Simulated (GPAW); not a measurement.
## Cs2O (R-3m): G0W0 with GPAW, start to end

How does a plane-wave GW calculation on Cs2O (R-3m) run from the first input to the gap?

Program: GPAW 26.7.0. Level of theory: LDA and many-body steps on it, plane waves. Results are calculated unless marked as measured.

This is a report of a sequence of runs, with most program output left out.

**1. The structure**

It takes space group R-3m (No. 166, trigonal). The conventional cell has a = 4.256 Å, b = 4.256 Å, c = 18.990 Å, α = 90.00°, β = 90.00°, γ = 120.00°. Nearest to Cs lie 3 O at 2.86 Å. O has 6 Cs at 2.86 Å nearest. Farther neighbours and most contacts between anions are not listed.

As a file:

```cif
data_structure
_symmetry_space_group_name_H-M 'R-3m:H'
_symmetry_Int_Tables_number 166
_cell_length_a 4.2560
_cell_length_b 4.2560
_cell_length_c 18.9900
_cell_angle_alpha 90.000
_cell_angle_beta 90.000
_cell_angle_gamma 120.000
_cell_volume 297.89
loop_
_atom_site_label
_atom_site_type_symbol
_atom_site_symmetry_multiplicity
_atom_site_Wyckoff_symbol
_atom_site_fract_x
_atom_site_fract_y
_atom_site_fract_z
_atom_site_occupancy
Cs1 Cs 6 c 0.33333 0.66667 0.92267 1
O1 O 3 a 0.00000 0.00000 0.00000 1
```

The cell and positions come from the Crystallography Open Database and are kept as given unless a step says otherwise. Spin-orbit coupling is left out unless a step names it.

**2. Ground state**

This step: GPAW 26.7.0; DFT, LDA, plane waves, PAW.

The ground-state density comes first.

The input, run.py:

```python
import json
import numpy as np
from gpaw.mpi import world
from ase import Atoms
from gpaw import GPAW, PW, FermiDirac

atoms = Atoms(['Cs', 'Cs', 'O'],
    cell=[[2.1280000000, 1.2286013728, 6.3300000000],
      [-2.1280000000, 1.2286013728, 6.3300000000],
      [0.0000000000, -2.4572027457, 6.3300000000]],
    scaled_positions=[[0.2560000000, 0.2560000000, 0.2560000000],
      [0.7440000000, 0.7440000000, 0.7440000000],
      [0.0000000000, 0.0000000000, 0.0000000000]],
    pbc=(True, True, True))
calc = GPAW(mode=PW(600),
    xc='LDA',
    kpts={'size': (6, 6, 6), 'gamma': True},
    occupations=FermiDirac(0.001),
    nbands=-7,
    convergence={'density': 1e-6, 'bands': -3},
    maxiter=100,
    txt='gs.txt')
atoms.calc = calc
res = {'energy': atoms.get_potential_energy()}
kpts = calc.get_ibz_k_points()
res['kpts'] = kpts
res['eigenvalues'] = [calc.get_eigenvalues(kpt=k) for k in range(len(kpts))]
res['n_electrons'] = calc.get_number_of_electrons()
calc.write('gs.gpw')

if world.rank == 0:
    with open('result.json', 'w') as f:
        json.dump(res, f, default=lambda x: x.tolist())
```

On the command line:

```bash
> mpirun -n 4 gpaw python run.py
```

Elapsed: 24 s, on 4 MPI ranks of Arm Neoverse V1, shared host; peak memory 0.9 GiB.

This step gave:

```
total energy               : -11.18 eV
gap                        : 0.9453 eV
k of the valence top       : 0.5, 0, 0
k of the conduction bottom : 0, 0, 0
least direct gap           : 1.576 eV
```

The gap is indirect, with the least direct gap 0.63 eV higher.

**3. Empty states on the mesh, 4×4×4 mesh, 235 bands**

The sums over transitions need many empty states on a uniform mesh; this step solves for them.

The input, run.py:

```python
import json
import numpy as np
from gpaw.mpi import world
from gpaw import GPAW

calc = GPAW('gs.gpw').fixed_density(kpts={'size': (4, 4, 4), 'gamma': True},
    nbands=274,
    convergence={'bands': 235},
    txt='nscf.txt')
calc.write('full.gpw', mode='all')
res = {}
kpts = calc.get_ibz_k_points()
res['kpts'] = kpts
res['eigenvalues'] = [calc.get_eigenvalues(kpt=k) for k in range(len(kpts))]
res['n_electrons'] = calc.get_number_of_electrons()

if world.rank == 0:
    with open('result.json', 'w') as f:
        json.dump(res, f, default=lambda x: x.tolist())
```

On the command line:

```bash
> mpirun -n 4 gpaw python run.py
```

Run time: 3.8 min. Hardware: 4 MPI ranks; peak memory 1.3 GiB; 15 min of CPU time.

This step gave:

| Property | Result |
| --- | --- |
| gap | 0.9453 eV |
| k of the valence top | 0.5, 0, 0 |
| k of the conduction bottom | 0, 0, 0 |
| least direct gap | 1.576 eV |
| k points computed | 13 |
| lowest point of the top converged band, above the valence top | 89.6274 eV |

On this mesh the gap is 0.945 eV.

**4. Screening and self-energy, 4×4×4 mesh, 104 bands, screening to 60 eV**

G0W0 replaces the xc potential by the self-energy, built once from these orbitals. Only a window of levels is corrected, while the sums run over the empty bands that the input names.

This step: G0W0 on LDA, plane waves, PAW.

The input, run.py:

```python
import json
import numpy as np
from gpaw.mpi import world
from gpaw.response.g0w0 import G0W0

gw = G0W0('full.gpw',
    filename='gw',
    kpts=[0, 6],
    bands=(10, 14),
    ecut=60,
    nbands=104,
    integrate_gamma='WS',
    ppa=True)
gw.calculate()
res = {mode: {k: v for k, v in r.items() if k != 'sigma_eskwn'}
       for mode, r in gw.all_results.items()}

if world.rank == 0:
    with open('result.json', 'w') as f:
        json.dump(res, f, default=lambda x: x.tolist())
```

On the command line:

```bash
> mpirun -n 4 gpaw python run.py
```

Wall time 3 min (4 MPI ranks); peak memory 2.2 GiB; 12 min of CPU time.

Numbers from this step:

- G0W0 gap on the points computed: 1.632 eV
- least direct G0W0 gap on the computed points: 2.363 eV
- Z at the valence top: 0.7414
- Z at the conduction bottom: 0.8412
- starting gap on the mesh: 0.9453 eV
- k of the valence top: 0.5, 0, 0
- k of the conduction bottom: 0, 0, 0

The gap on the mesh goes from 0.95 eV to 1.63 eV, a correction of +0.69 eV.

Limits: finite bands, cutoff and mesh; no spin-orbit coupling. v1 is the top filled band, c1 the lowest empty one. The levels before and after the correction (eV, zero at the valence-band top of each column):

```
           conduction bottom  valence top
Kohn-Sham               0.95         0.00
     G0W0               1.63         0.00
```

```
                  level  energy (eV)
Kohn-Sham       Γ v2-v1       -0.631
Kohn-Sham          Γ c1        0.945
Kohn-Sham          Γ c2        3.544
Kohn-Sham  (0.5 0 0) v2       -0.249
Kohn-Sham  (0.5 0 0) v1        0.000
Kohn-Sham  (0.5 0 0) c1        2.893
Kohn-Sham  (0.5 0 0) c2        3.214
     G0W0       Γ v2-v1       -0.731
     G0W0          Γ c1        1.632
     G0W0          Γ c2        4.592
     G0W0  (0.5 0 0) v2       -0.289
     G0W0  (0.5 0 0) v1        0.000
     G0W0  (0.5 0 0) c1        3.662
     G0W0  (0.5 0 0) c2        4.126
```

**5. Where the time went**

Times are wall times on 4 MPI ranks of Arm Neoverse V1, shared host, good to a factor of about two.

```
                     step     time  share  memory (GiB)
             ground state     24 s    6 %           0.9
 empty states on the mesh  3.8 min   53 %           1.3
screening and self-energy    3 min   41 %           2.2
```

**6. Summary of results**

* LDA gap: 0.95 eV, indirect
* G0W0 gap on the mesh: 1.63 eV
* GW settings: 4×4×4 mesh, 104 bands, screening to 60 eV, Godby-Needs plasmon pole
* known limits: not at the basis limit; no spin-orbit coupling

**Reading.** G0W0 moves the gap on the mesh from 0.95 eV to 1.63 eV (+0.69 eV), with Z of 0.74 and 0.84 at the edges. Only 2 of the mesh's irreducible points were corrected, so a valley elsewhere could overtake. Bands and cutoff are finite, so the gap is not at the basis limit. The miss can reach some tenths of an eV and take either sign; the mesh is an error of its own. These stock PAW sets were not made for GW. In the G0W0 run levels were corrected at 2 k points alone, so a gap called «on the mesh» is the least over those, and an edge elsewhere would be missed. The many-body steps are scalar-relativistic: spin-orbit coupling is not in them.

[Paths, hosts, dates, memory and timing lines, banners, echoed tables and standing remarks are left out of the program output.]

[Logs are printed without paths, hosts, clocks, repeated set-up lines and the standing remarks that a program may print on its own settings, such as how far it seeks lower states.]

[Runs of the session that timed out or met a known fault of the program may be left out.]

[Hosts, paths, dates, database ids (printed as entryN), source tags and the programs' standing remarks are cut or masked in the printed files.]
